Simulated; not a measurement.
# Rb2PtC2 (P-3m1): V_C, q = 0, part 2 of 2

Aim: the structure, spin and electronic states of V_C in Rb2PtC2 (P-3m1) with charge 0. The model is a cell of 40 host atoms with 1 C taken out.

Plane-wave PAW DFT, LDA and PBEsol; relaxation and single points of a defect supercell.

So far: Set-up; Relaxation, LDA.

## Step 3: Single point

Level of this step: plane-wave PAW DFT, LDA; single point of a neutral defect supercell on the structure relaxed with LDA.

This run also reports how far each state near the gap is spread.

q0.point/input.yaml reads:

```yaml
crystal:
  checkpoint: "../q0.relax.run"
  host: checkpoint
basis:
  ecutwfc: 420
  xc_grid: 2
hamiltonian:
  xc: lda
kpoints:
  mp_grid: { grid: [1, 1, 1], shift: [0.25, 0.25, 0.25] }
scf:
  occupations: { method: fermi_dirac, width: 0.01 }
  max_iter: 100
output:
  forces: true
  eigenvalues: true
  charged_corrections:
    epsilon: [3.67, 3.67, 15.05]
    static_epsilon: [5.92, 5.92, 24.64]
    defect_position: [0.5, 0.5, 0.688972]
  eigenstates: { localisation: true }
  populations: true
  band_densities: [{ bands: [v1, v1] }, { bands: [c1, c1] }]
  write_density: true
  write_potential: true
  volumetric_format: npy
  elf: true
checkpoint:
  write: "../q0.point.run"
  compress: false
  write_wavefunctions: false
  write_every: 100000
```

Started as:

```bash
$ dft run input.yaml --threads 4 --pin off --max-ram 6594MiB --backend cpu --events-out ev --progress --plain --runs-dir out
```

Numbers of over 12 decimals in the logs are rounded to 6 here.

What it wrote:

```text
[...]
crystal.checkpoint: the structure is that of <dir>, a `relax` run, at its step 6: its result, under lda at a charge of 0 e; 39 atoms read, 0 with a starting moment; no density is read with it (checkpoint.read); crystal.structure_sha256 for this input is
[...]
Crystal: 39 atoms, lattice volume = 972.573 Å³
Basis set: ecut = 420 eV, 19037 PW (Γ), exchange–correlation on 144×144×144 points (8 copies of the dense FFT grid, shifted against one another)
Bands: 213, of which v1, the nominal top of the filled ones, is band 174 counted from 1 (173 counted from 0)
Symmetry: 1 space group operations
[...]
k-points: 1
[...]
SCF iter   1: F=—  HF=-152333.494326 eV  |F-HF|=—  |Δ(HF+E_count)|=         —  Δρ=8.33e-3  dr2=9.03e-1  ethr=1.77e-3  ⟨swp⟩=6.0  Hψ=807  notcnv=0  defer=12
[...]
SCF iter  14: F=-152333.299649 eV  HF=-152333.299649 eV  |F-HF|=1.57e-8  |Δ(HF+E_count)|=   7.36e-9  Δρ=2.06e-6  dr2=5.65e-8  ethr=2.87e-11  ⟨swp⟩=16.0  Hψ=2108  notcnv=0
SCF 1 converged in 14 iterations: F = -152333.299649 eV  dr2 = 5.65e-8
[...]
SCF converged after 14 iterations
Free energy (F): -152333.299649 eV
[...]
Internal energy: -152333.272091 eV  (E = F + TS)
E sigma→0 (E₀):  -152333.285870 eV
Entropy (-TS):   -0.027558 eV (-0.707 meV/atom)
Fermi energy:    6.946215 eV
[...]
--- Forces (eV/Å), atoms counted from 1 ---
  atom   1  Rb    -0.00595151     0.00028720    -0.00294756
  atom   2  Rb     0.00471979    -0.00196580    -0.00425161
  [... 3 atoms left out ...]
  atom   6  Rb    -0.00543186     0.00106396     0.00162760
  atom   7  Rb    -0.00224064    -0.00884359    -0.00078433
  [... 9 atoms left out ...]
  atom  17  Rb    -0.00901094     0.00655059    -0.00379096
  [... 8 atoms left out ...]
  atom  26  Rb    -0.00376194    -0.00125617    -0.00661562
  [... 6 atoms left out ...]
  atom  33  Pt     0.00511777    -0.00359854     0.00569116
  atom  34  C     -0.00081881     0.00980641     0.00076057
  [... 1 atom left out ...]
  atom  36  Rb    -0.00277377    -0.00415979    -0.00230664
  atom  37  Rb     0.00123738     0.00507553     0.00015538
  atom  38  Pt     0.00172433    -0.00105932    -0.00218382
  atom  39  C      0.00153884     0.00744058    -0.00548028
  max |Σ_I F_I| component: 4.32e-5 eV/Å
--- Band table (eV) ---
[...]
--- Löwdin populations: 39 sites ---
  site symbol       q [e]
     0     Rb      8.2631
     1     Rb      8.2633
  [... 3 atoms left out ...]
     5     Rb      8.2927
     6     Rb      8.2927
  [... 9 atoms left out ...]
    16     Rb      8.3039
  [... 8 atoms left out ...]
    25     Rb      8.2936
  [... 6 atoms left out ...]
    32     Pt     17.9161
    33      C      4.4685
  [... 1 atom left out ...]
    35     Rb      8.2877
    36     Rb      8.2995
    37     Pt     18.2497
    38      C      4.9632
  spilling = 0.005132 (of n_electrons = 348.000000)
--- Band densities, each state counted as filled ---
  window                                       electrons  max residual (eV)  cut levels
  bands: [v1, v1]                               2.000000             4.0e-9           0
  bands: [c1, c1]                               2.000000             4.9e-9           0
```

It took 19 s on 4 threads of Arm Neoverse V2, shared host; peak memory 1.3 GiB; 73 s of CPU time.

The column dr2 measures how far the density is from self-consistency, as an energy; F and HF (Harris–Foulkes) agree once it is small.

States next to the filling edge at the first k-point, on the run's own zero (eigenstates.tsv). The participation number counts the atoms that a state is spread over, of 39; bands count from 0.

```
spin  band  energy (eV)  occupation  participation  largest share on  share
both   169        5.886        2.00           16.1              Pt18   0.12
both   170        5.893        2.00           12.0              Pt18   0.13
both   171        5.917        2.00           13.2              Pt28   0.14
both   172        5.925        2.00           16.5               Pt8   0.11
both   173        6.944        1.09            4.9               C39   0.38
both   174        6.948        0.91            4.7               C39   0.39
both   175        8.134        0.00           29.6               Pt8   0.07
both   176        8.195        0.00           28.9               Pt8   0.07
both   177        8.256        0.00           24.4              Pt38   0.08
both   178        8.354        0.00            9.3              Pt38   0.28
both   179        8.407        0.00           29.6              Pt18   0.06
```

Löwdin populations of the atoms near the centre, and their excess over far atoms of the same element, which can also hold differences between inequivalent host sites (the log counts sites from 0):

```
atom  distance from the centre (Å)  electrons  excess
 C39                          1.13      4.963   0.379
Pt38                          2.01     18.250   0.152
Rb36                          2.94      8.288   0.024
 Rb6                          2.95      8.293   0.029
Rb26                          2.96      8.294   0.030
Pt33                          3.02     17.916  -0.182
Rb17                          3.54      8.304   0.040
 Rb7                          3.56      8.293   0.029
```

ELF in the ac plane at fractional y = 0.500, through the centre, with atoms of Pt and C within 0.45 Å of it. It is the smooth field of the valence electrons, not physical close to the nuclei.

Ten even steps from '0' (0.02) to '9' (0.90), each cell a mean:
```
76543100013456776443000023457
43332000002335654331000012334
76531001001344554421001002466
67741001001478778630001002686
25751000001586237740000003673
99851000001588778740000003689
57751000000489999620000003676
26751012100146776310121002674
88641012100111111100121002578
44331001000221112210010002334
65432100002345654331000013346
77543100013456776442000024467
76543100013456776432000023457
43332000002334444331000012334
76531001001345665420011002466
57741011100477677620011002686
25751000001475137630000003674
99852000001588888730000003689
57751000001577678630000003676
26751001001576237730011002674
88641011100478888620011002578
44331000001345554320000002334
65432000002333443331000013346
77543100013456776443000024467
```
Columns run along a (10.4 Å), rows up along c (10.3 Å). Atoms in or near the plane, at fractional coordinates: Pt at (0.00, 0.00), C at (0.00, 0.31), C at (0.00, 0.19), Pt at (0.00, 0.50), C at (0.00, 0.81), C at (0.00, 0.69), Pt at (0.50, 0.98), C at (0.50, 0.31), C at (0.50, 0.18), Pt at (0.50, 0.49), C at (0.50, 0.80).

Electrostatic potential energy in the ac plane at fractional y = 0.500, through the centre, with atoms of Pt and C within 0.45 Å of it. With pseudopotentials it is smooth inside the atoms' cores, unlike the true potential.

Ten even steps from '0' (-68 eV) to '9' (10 eV), each cell a mean:
```
02699999999951002799999999840
46899999999974125899999999975
78999999999998778999999999998
26999999999997458999999999983
04899999999984016999999999971
47999999999996348999999999986
15999999999999999999999999983
04899999999999999999999999972
68999999999999999999999999996
68999999999998889999999999987
13799999999984236999999999852
00599999999961003799999999830
02699999999961003899999999840
46899999999985346999999999975
78999999999998779999999999998
25999999999996348999999999983
04899999999984016999999999972
47999999999997458999999999986
15999999999996348999999999983
04899999999984016999999999972
67999999999997558999999999996
68999999999999889999999999987
13799999999986447999999999852
00599999999962003899999999830
```
Columns run along a (10.4 Å; values clipped at the 3rd and 97th percentile), rows up along c (10.3 Å). Atoms in or near the plane, at fractional coordinates: Pt at (0.00, 0.00), C at (0.00, 0.31), C at (0.00, 0.19), Pt at (0.00, 0.50), C at (0.00, 0.81), C at (0.00, 0.69), Pt at (0.50, 0.98), C at (0.50, 0.31), C at (0.50, 0.18), Pt at (0.50, 0.49), C at (0.50, 0.80).

Valence density in the ac plane at fractional y = 0.500, through the centre, with atoms of Pt and C within 0.45 Å of it. It is the smooth field of the valence electrons, not physical close to the nuclei.

Ten steps, logarithmic in the rise over the least value, from '0' (0 e/Å³) to '9' (11 e/Å³), each cell a mean:
```
98631000001369998421000002479
65421000001247886310000001346
54310000000134554210000001235
65310000000135554210000001245
65310000000135554210000001246
65310000000134554210000001246
65310000000123332100000001246
65310000000011211000000001245
54310000000011111000000001245
54310000000123332100000001245
87521000001246876310000001368
99631000001368998420000002479
98631000001368997420000002479
65421000001246775310000001346
54310000000134553210000001235
65310000000135554210000001245
65310000000135654210000001245
65310000000135664210000001246
65310000000135664210000001246
65310000000135654210000001245
54310000000134554210000001245
54310000000123443210000001245
87521000001235765310000001368
99631000001368997420000002479
```
Columns run along a (10.4 Å), rows up along c (10.3 Å). Atoms in or near the plane, at fractional coordinates: Pt at (0.00, 0.00), C at (0.00, 0.31), C at (0.00, 0.19), Pt at (0.00, 0.50), C at (0.00, 0.81), C at (0.00, 0.69), Pt at (0.50, 0.98), C at (0.50, 0.31), C at (0.50, 0.18), Pt at (0.50, 0.49), C at (0.50, 0.80).

## Step 4: Single point on the relaxed structure, PBEsol

PBEsol on the same structure is run to see how far the result rests on the functional, though not on the errors that semilocal functionals share. This run also reports how far each state near the gap is spread.

q0.pbesol/input.yaml, as its differences from q0.point/input.yaml of step 3:

```diff
@@ -7,3 +7,3 @@
 hamiltonian:
-  xc: lda
+  xc: pbesol
 kpoints:
@@ -26,5 +26,5 @@
   volumetric_format: npy
-  elf: true
 checkpoint:
-  write: "../q0.point.run"
+  read: "../q0.relax.run"
+  write: "../q0.pbesol.run"
   compress: false
```

What it wrote:

```text
[...]
Warning: checkpoint.read: hamiltonian.xc differs: saved lda, current pbesol; the SCF iterates under this deck's functional from the saved state
[...]
Crystal: 39 atoms, lattice volume = 972.573 Å³
Basis set: ecut = 420 eV, 19037 PW (Γ), exchange–correlation on 144×144×144 points (8 copies of the dense FFT grid, shifted against one another)
Bands: 213, of which v1, the nominal top of the filled ones, is band 174 counted from 1 (173 counted from 0)
Symmetry: 1 space group operations
[...]
k-points: 1
[...]
iter 1 solved again at ethr=1.33e-5 eV; its pass at ethr=3.10e-3 eV (dr2=4.62e-2 eV) is discarded
[...]
SCF iter  48: F=-154238.788918 eV  HF=-154238.788918 eV  |F-HF|=6.36e-8  |Δ(HF+E_count)|=   6.90e-9  Δρ=2.20e-6  dr2=9.76e-8  ethr=2.87e-11  ⟨swp⟩=7.0  Hψ=1382  notcnv=0
SCF 1 converged in 48 iterations: F = -154238.788918 eV  dr2 = 9.76e-8
[...]
atom  36  Rb    -0.00263012    -0.00939712     0.01802951
  atom  37  Rb    -0.00382826     0.00278764    -0.01916660
  atom  38  Pt     0.00221328    -0.00018894     0.21310581
  atom  39  C      0.00152706     0.00683390    -0.24981780
  max |Σ_I F_I| component: 3.02e-4 eV/Å
--- Band table (eV) ---
[...]
--- Löwdin populations: 39 sites ---
  site symbol       q [e]
     0     Rb      8.2571
     1     Rb      8.2570
  [... 3 atoms left out ...]
     5     Rb      8.2856
     6     Rb      8.2858
  [... 9 atoms left out ...]
    16     Rb      8.2969
  [... 8 atoms left out ...]
    25     Rb      8.2865
  [... 6 atoms left out ...]
    32     Pt     17.9184
    33      C      4.4752
  [... 1 atom left out ...]
    35     Rb      8.2807
    36     Rb      8.2927
    37     Pt     18.2531
    38      C      4.9774
  spilling = 0.005050 (of n_electrons = 348.000000)
--- Band densities, each state counted as filled ---
  window                                       electrons  max residual (eV)  cut levels
  bands: [v1, v1]                               2.000000             5.9e-9           0
  bands: [c1, c1]                               2.000000             5.8e-9           0
[key lines of the parts left out:]
SCF converged after 48 iterations
Free energy (F): -154238.788918 eV
Fermi energy:    7.192145 eV
```

Elapsed: 42 s, on 4 threads; peak memory 1.4 GiB; 2.6 min of CPU time.

Under PBEsol at one point at (¼, ¼, ¼) the largest force component on this structure is 0.28 eV/Å, so it isn't at rest in these settings.

Valence density in the ac plane at fractional y = 0.500, through the centre, with atoms of Pt and C within 0.45 Å of it. It is the smooth field of the valence electrons, not physical close to the nuclei.

Ten steps, logarithmic in the rise over the least value, from '_' (0 e/Å³) to '@' (11 e/Å³), each cell a mean:
```
@@%%**--..__________..--**@@@@@@%%==::..__________::==##@@
**++==::..__________..::==##%%%%**--..____________..--==**
++==--..______________..--==++++==::..____________..::--++
**++--..______________..--++++++==::..____________..::==++
**++--..______________..--++++++==::..____________..::==++
**++--..______________..--==++++==::..____________..::==**
**++--..______________..::------::..______________..::==**
**++--..________________....::....________________..::==++
++==--..________________..........________________..::==++
++==--..______________..::------::..______________..::==++
%%##++::..__________..::==**%%##**--..____________..--**%%
@@@@**--..__________..--**%%@@@@%%==::..__________::==##@@
@@%%**--..__________..--**%%@@@@##==::____________::==##@@
**++==::..__________..::==**####++--..____________..--==**
++==--..______________..--==++++==::..____________..::--++
**++--..______________..--++++++==::..____________..::==++
**++--..______________..--++**++==::..____________..::==++
**++--..______________..--++****==::..____________..::==**
**++--..______________..--++****==::..____________..::==**
**++--..______________..--++**++==::..____________..::==++
++==--..______________..--==++++==::..____________..::==++
++==--..______________..::--====--::..____________..::==++
%%##++::..__________..::--++##**++--..____________..--**%%
@@@@**--..__________..--**%%@@@@##==::____________::==##@@
```
Columns run along a (10.4 Å), rows up along c (10.3 Å). Atoms in or near the plane, at fractional coordinates: Pt at (0.00, 0.00), C at (0.00, 0.31), C at (0.00, 0.19), Pt at (0.00, 0.50), C at (0.00, 0.81), C at (0.00, 0.69), Pt at (0.50, 0.98), C at (0.50, 0.31), C at (0.50, 0.18), Pt at (0.50, 0.49), C at (0.50, 0.80).

From the caveats of place-levels on the LDA run of this state at one point at (¼, ¼, ¼), each cut to its opening words:

- charge 0: its displacements don't fall off away from the defect: farther atoms stand 0.033 Å off the host's places

## Step 5: Results

* charge: 0
* total moment: none, the run has no spin polarisation
* energy gained in the first finished relaxation of this state as set up: 1.47 eV, from the randomly displaced start
* largest displacement from the ideal sites (LDA): 0.20 Å
* atoms nearest to the centre (LDA): C 1.13, Pt 2.01, Rb 2.94, Rb 2.95, Rb 2.96, Pt 3.02 Å
* states at the filling edge (LDA, one point at (¼, ¼, ¼)): filled in part
* states at the filling edge (PBEsol, one point at (¼, ¼, ¼)): filled in part

In words: At charge 0 the cell relaxes by 1.47 eV from its start (a figure that depends in part on that start) in its first finished relaxation; after the last one (LDA) atoms stand up to 0.20 Å from the ideal sites. place-levels (LDA) holds charge 0 at 0 μB, and puts (+1/0) at 0.29 eV above the valence top, with a gap of 1.08 eV. The energy fell by 1.470 eV from the randomly displaced start; against the sites as typed, Pt33 ends farthest off, by 0.20 Å, once the mean shift is taken out. Under LDA at one point at (¼, ¼, ¼), some levels at the filling edge are filled in part, under a smearing of 0.01 eV. Under PBEsol at one point at (¼, ¼, ¼), some levels at the filling edge are filled in part, under a smearing of 0.01 eV. Filled and empty levels lie under 1 eV apart, and no spin-polarised run was made, so a triplet could lie lower. What this leaves open (LDA results): one k-point off the zone centre stands for the whole zone; LDA makes the gap too small and tends to spread out bound carriers; spin–orbit coupling, which can matter with heavy atoms, is left out.

[Logs are printed without paths, hosts, clocks, repeated set-up lines and the standing remarks that a program may print on its own settings, such as how far it seeks lower states.]

[Hosts, paths, dates, database ids (printed as entryN), source tags and the programs' standing remarks are cut or masked in the printed files.]

[A defect's name tells the site on which it was built; relaxed atoms can leave that site.]

[For some hosts the program warned that the k-mesh of the response run may be too coarse for force constants and the static dielectric constant; such warnings are not shown here.]
